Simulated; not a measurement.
# The vacancy V_Na in NaYS2 (R-3m) at charge +1

Aim: the structure, spin and electronic states of V_Na in NaYS2 (R-3m) with charge +1. The model is a cell of 72 host atoms with 1 Na taken out.

Method: plane-wave PAW DFT, PBEsol, PBE0 form with 0.19 exact exchange and HSE06; relaxation and single points of a defect supercell at fixed charge in a uniform background.

Most raw output is cut from this account.

In doubt: the hybrid run may have settled on a false gap or state (steps 4, 5), so the values of those runs are not to be relied on; a hybrid run on one k-point (steps 4, 5), which bears on gaps, levels and energies.

## 1. Starting point

The cell holds 71 atoms: 17 Na, 18 Y and 36 S. Cell: a = 11.911 Å, b = 11.911 Å, c = 14.058 Å, α = 73.6°, β = 73.6°, γ = 60.0°. It derives from NaYS2 (space group R-3m). Nearest the centre at fractional (0.667, 0.333, 0.500): S40 at 2.92 Å, S35 at 2.92 Å, S56 at 2.92 Å, S51 at 2.92 Å, S27 at 2.92 Å, S63 at 2.92 Å, Na53 at 3.97 Å, Na13 at 3.97 Å. The cell carries charge +1.

As a file:

```xyz
71
Lattice="-5.9556 10.3155 0.0000 -11.9113 0.0000 0.0000 -3.9704 2.2923 13.2890" Properties=species:S:1:pos:R:3 pbc="T T T"
Na    0.0000    0.0000    0.0000
Y    -3.9705    2.2924    3.3222
S    -5.9556    3.4385    4.8284
S    -1.9852    1.1461    1.8161
Na   -1.9852    1.1462    6.6445
Y    -5.9557    3.4385    9.9667
S    -7.9408    4.5846   11.4729
S    -3.9704    2.2923    8.4606
Na   -3.9704    0.0000    0.0000
Y    -7.9409    2.2924    3.3222
S    -9.9260    3.4385    4.8284
S    -5.9557    1.1461    1.8161
Na   -5.9556    1.1462    6.6445
Y    -9.9261    3.4385    9.9667
S   -11.9112    4.5846   11.4729
S    -7.9409    2.2923    8.4606
Na   -7.9409    0.0000    0.0000
Y   -11.9113    2.2924    3.3222
S   -13.8965    3.4385    4.8284
S    -9.9261    1.1461    1.8161
Na   -9.9261    1.1462    6.6445
Y   -13.8965    3.4385    9.9667
S   -15.8817    4.5846   11.4729
S   -11.9113    2.2923    8.4606
Na   -1.9852    3.4385    0.0000
Y    -5.9557    5.7308    3.3222
S    -7.9408    6.8769    4.8284
S    -3.9704    4.5847    1.8161
Na   -3.9704    4.5846    6.6445
Y    -7.9409    6.8770    9.9667
S    -9.9260    8.0231   11.4729
S    -5.9556    5.7309    8.4606
Na   -5.9556    3.4385    0.0000
Y    -9.9261    5.7308    3.3222
S   -11.9112    6.8769    4.8284
S    -7.9409    4.5847    1.8161
Na   -7.9408    4.5846    6.6445
Y   -11.9113    6.8770    9.9667
S   -13.8964    8.0231   11.4729
S    -9.9262    5.7309    8.4606
Na   -9.9261    3.4385    0.0000
Y   -13.8965    5.7308    3.3222
S   -15.8817    6.8769    4.8284
S   -11.9113    4.5847    1.8161
Na  -11.9113    4.5846    6.6445
Y   -15.8817    6.8770    9.9667
S   -17.8669    8.0231   11.4729
S   -13.8965    5.7309    8.4606
Na   -3.9704    6.8770    0.0000
Y    -7.9409    9.1693    3.3222
S    -9.9261   10.3155    4.8284
S    -5.9556    8.0232    1.8161
Na   -5.9557    8.0232    6.6445
Y    -9.9261   10.3154    9.9667
S   -11.9113   11.4617   11.4729
S    -7.9408    9.1693    8.4606
Na   -7.9408    6.8770    0.0000
Y   -11.9113    9.1693    3.3222
S   -13.8965   10.3155    4.8284
S    -9.9261    8.0232    1.8161
Y   -13.8965   10.3154    9.9667
S   -15.8817   11.4617   11.4729
S   -11.9113    9.1693    8.4606
Na  -11.9113    6.8770    0.0000
Y   -15.8817    9.1693    3.3222
S   -17.8670   10.3155    4.8284
S   -13.8965    8.0232    1.8161
Na  -13.8966    8.0232    6.6445
Y   -17.8669   10.3154    9.9667
S   -19.8522   11.4617   11.4729
S   -15.8817    9.1693    8.4606
```

Known beforehand: the electronic dielectric constant, (5.77, 5.77, 4.39), and the static one, (16.22, 16.22, 9.61), computed on the host (DFPT, PBEsol).

The cell's shortest repeat is 11.9 Å.

## 2. Relaxation, PBEsol

Each atom starts 0.03 Å or so off its site in a random direction: a symmetric start keeps its symmetry, and would miss off-centre moves and Jahn–Teller distortions. Forces are taken at the zone centre alone. The cell holds 1 electron fewer than the neutral one, with a uniform background that keeps it neutral on the whole.

A first try with fixed occupations did not converge (100 cycles in all, 2.9 s). This run has a Fermi–Dirac width of 0.01 eV.

Contents of qp1.relax_smeared/input.yaml:

```yaml
crystal:
  lattice:
    - [-1.9852149, 3.43849307, -1.0e-08]
    - [-3.97042979, 0.0, 0.0]
    - [-1.9852149, 1.14616437, 6.64449113]
  atoms:
    - { symbol: Na, position: [0.0, 0.0, 0.0] }
    - { symbol: "Y", position: [0.5, 0.5, 0.5] }
    - { symbol: S, position: [0.757772, 0.757772, 0.726684] }
    - { symbol: S, position: [0.242228, 0.242228, 0.273316] }
  supercell: [3, 3, 2]
  defects: [{ vacancy: 60 }]
total_charge: 1
basis:
  ecutwfc: 420
  xc_grid: 2
hamiltonian:
  xc: pbesol
kpoints:
  mp_grid: { grid: [1, 1, 1] }
scf:
  occupations: { method: fermi_dirac, width: 0.01 }
  max_iter: 100
output:
  forces: true
  charged_corrections:
    epsilon: [5.77, 5.77, 4.39]
    static_epsilon: [16.22, 16.22, 9.61]
    defect_position: [0.666667, 0.333333, 0.5]
relax:
  f_tol: 0.02
  max_steps: 60
  random_displacement: { amplitude: 0.03, seed: 7635 }
checkpoint:
  write: "../qp1.relax_smeared.run"
  compress: false
  write_wavefunctions: true
  write_every: 100000
```

Started as:

```
$ dft run input.yaml --threads 32 --pin off --max-ram 131891MiB --backend cuda --events-out ev --progress --plain --runs-dir out
```

Wall time 3.7 s (1 × NVIDIA GB200 with 32 threads of Arm Neoverse V2, shared host); peak memory 1.7 GiB.

Relaxation path:

```tsv
step	energy less that of the first step (eV)	largest force component (eV/Å)
1	0.0000	0.5178
2	0.1496	0.7399
3	-0.3349	0.0633
4	-0.3442	0.0094
```

Relaxation step 2 was tried and not accepted.

The atoms that moved most (Å, from the sites as typed, ahead of the random displacement, the mean shift of all atoms taken out):

```tsv
atom	dx	dy	dz	length
S40	0.000	-0.038	0.057	0.069
S63	-0.035	0.020	0.055	0.069
S27	0.035	-0.020	-0.055	0.068
S56	0.033	0.020	0.057	0.068
S35	-0.033	-0.019	-0.057	0.068
S51	0.000	0.038	-0.056	0.068
Na45	0.026	0.047	0.000	0.054
Na53	-0.054	-0.001	0.001	0.054
```

The largest force component ends at 0.0094 eV/Å, within the tolerance of 0.02 eV/Å. The energy fell by 0.34 eV, counted from the randomly displaced start.

The atoms nearest to the centre after the run:

```tsv
atom	distance (Å)
S35	2.987
S51	2.989
S27	2.990
S40	2.991
S63	2.991
S56	2.992
Na45	3.916
Na68	3.917
Na37	3.917
Na13	3.918
Na53	3.918
Na5	3.919
```

## 3. Levels and charges at this geometry

This run also reports how far each state near the gap is spread.

Contents of qp1.semi/input.yaml:

```yaml
crystal:
  checkpoint: "../qp1.relax_smeared.run"
  host: checkpoint
total_charge: 1
basis:
  ecutwfc: 420
  xc_grid: 2
hamiltonian:
  xc: pbesol
kpoints:
  mp_grid: { grid: [1, 1, 1] }
scf:
  occupations: { method: fermi_dirac, width: 0.01 }
  max_iter: 100
output:
  forces: true
  charged_corrections:
    epsilon: [5.77, 5.77, 4.39]
    static_epsilon: [16.22, 16.22, 9.61]
    defect_position: [0.666667, 0.333333, 0.5]
  eigenvalues: true
  eigenstates: { localisation: true }
checkpoint:
  read: "../qp1.relax_smeared.run"
  write: "../qp1.semi.run"
  compress: false
  write_wavefunctions: false
  write_every: 100000
```

The job ended after 1.9 s (1 × NVIDIA GB200 with 32 threads; peak memory 1.5 GiB).

States next to the filling edge at the first k-point, on the run's own zero (eigenstates.tsv). The participation number counts the atoms that a state is spread over, of 71; bands count from 0.

```tsv
spin	band	energy (eV)	occupation	participation	largest share on	share
both	278	4.886	2.00	24.5	S27	0.11
both	279	5.243	2.00	42.3	S63	0.03
both	280	5.285	2.00	41.0	S63	0.04
both	281	5.285	2.00	41.1	S35	0.04
both	282	5.377	1.00	41.2	S27	0.03
both	283	5.377	0.99	41.2	S35	0.03
both	284	7.878	0.00	38.4	Y18	0.06
both	285	7.892	0.00	38.1	Y18	0.06
both	286	7.920	0.00	38.5	Y58	0.05
both	287	7.946	0.00	39.2	Y30	0.05
both	288	8.050	0.00	31.1	Y10	0.06
```

## 4. Single point, PBE0 form with 0.19 exact exchange

Exact exchange opens the gap and lessens the self-interaction that spreads bound carriers; this run is a single point, since a relaxation would cost many times more. This run also reports how far each state near the gap is spread.

qp1.hyb/input.yaml, as its differences from qp1.semi/input.yaml of step 3:

```diff
@@ -8,3 +8,3 @@
 hamiltonian:
-  xc: pbesol
+  xc: { preset: pbe0, exx: 0.19 }
 kpoints:
@@ -24,3 +24,3 @@
   read: "../qp1.relax_smeared.run"
-  write: "../qp1.semi.run"
+  write: "../qp1.hyb.run"
   compress: false
```

Wall time 16 s (1 × NVIDIA GB200 with 32 threads); peak memory 2.2 GiB.

Under PBE0 form with 0.19 exact exchange at the zone centre alone the largest force component on this structure is 0.15 eV/Å, so it isn't at rest in these settings.

Under PBE0 form with 0.19 exact exchange at the zone centre alone, the highest filled state is spread over 41 of 71 atoms, and the lowest empty one, 0.52 eV above it, is spread over 41 of 71 atoms.

## 5. Single point, HSE06

Exact exchange opens the gap and lessens the self-interaction that spreads bound carriers; this run is a single point, since a relaxation would cost many times more.

qp1.hyb2/input.yaml, as its differences from qp1.hyb/input.yaml of step 4:

```diff
@@ -8,3 +8,3 @@
 hamiltonian:
-  xc: { preset: pbe0, exx: 0.19 }
+  xc: hse06
 kpoints:
@@ -21,6 +21,5 @@
   eigenvalues: true
-  eigenstates: { localisation: true }
 checkpoint:
   read: "../qp1.relax_smeared.run"
-  write: "../qp1.hyb.run"
+  write: "../qp1.hyb2.run"
   compress: false
```

Wall time 21 s (1 × NVIDIA GB200 with 32 threads); peak memory 3.9 GiB.

Under HSE06 at the zone centre alone the largest force component on this structure is 0.14 eV/Å, so it isn't at rest in these settings. Filled and empty levels lie 0.15 eV apart, against 0.00 eV under PBEsol at the same k-points.

## 6. Summary of results

```json
{
 "charge": "+1",
 "total moment": "none, the run has no spin polarisation",
 "energy over the lowest state of this charge, uncorrected": "0.08 eV",
 "energy gained in the first finished relaxation of this state as set up": "0.34 eV, from the randomly displaced start",
 "largest displacement from the ideal sites (PBEsol)": "0.07 Å",
 "atoms nearest to the centre (PBEsol)": "S 2.99, S 2.99, S 2.99, S 2.99, S 2.99, S 2.99 Å",
 "states at the filling edge (PBEsol, zone centre alone)": "filled in part",
 "highest filled state at the first k-point (PBE0 form with 0.19 exact exchange, zone centre alone)": "spread over 41 of 71 atoms",
 "lowest empty state at the first k-point (PBE0 form with 0.19 exact exchange, zone centre alone)": "0.52 eV above it, spread over 41 of 71 atoms"
}
```

In words: At charge +1 the cell relaxes by 0.34 eV from its start (a figure that depends in part on that start) in its first finished relaxation; after the last one (PBEsol) atoms stand up to 0.07 Å from the ideal sites; at the first k-point (PBE0 form with 0.19 exact exchange, zone centre alone) the highest filled state is spread over 41 of 71 atoms and the lowest empty one lies 0.52 eV above it. Another run of this charge, with another spin or start, lies 0.08 eV lower under HSE06 at the zone centre alone, a margin that sampling or further relaxation can turn. The energy fell by 0.344 eV from the randomly displaced start; against the sites as typed, S40 ends farthest off, by 0.07 Å, once the mean shift is taken out. Under PBEsol at the zone centre alone, some levels at the filling edge are filled in part, under a smearing of 0.01 eV. Under PBE0 form with 0.19 exact exchange at the zone centre alone the largest force component on this structure is 0.15 eV/Å, so it isn't at rest in these settings. Fixed occupations did not converge here, and a width of 0.01 eV did. Keep in mind (PBEsol results): sampling at the zone centre alone can move energies of charged and open-shell states by tenths of an eV or more in cells of this size; PBEsol makes the gap too small and tends to spread out bound carriers.

[Logs are printed without paths, hosts, clocks, repeated set-up lines and the standing remarks that a program may print on its own settings, such as how far it seeks lower states.]

[Hosts, paths, dates, database ids (printed as entryN), source tags and the programs' standing remarks are cut or masked in the printed files.]

[A defect's name tells the site on which it was built; relaxed atoms can leave that site.]

[For some hosts the program warned that the k-mesh of the response run may be too coarse for force constants and the static dielectric constant; such warnings are not shown here.]
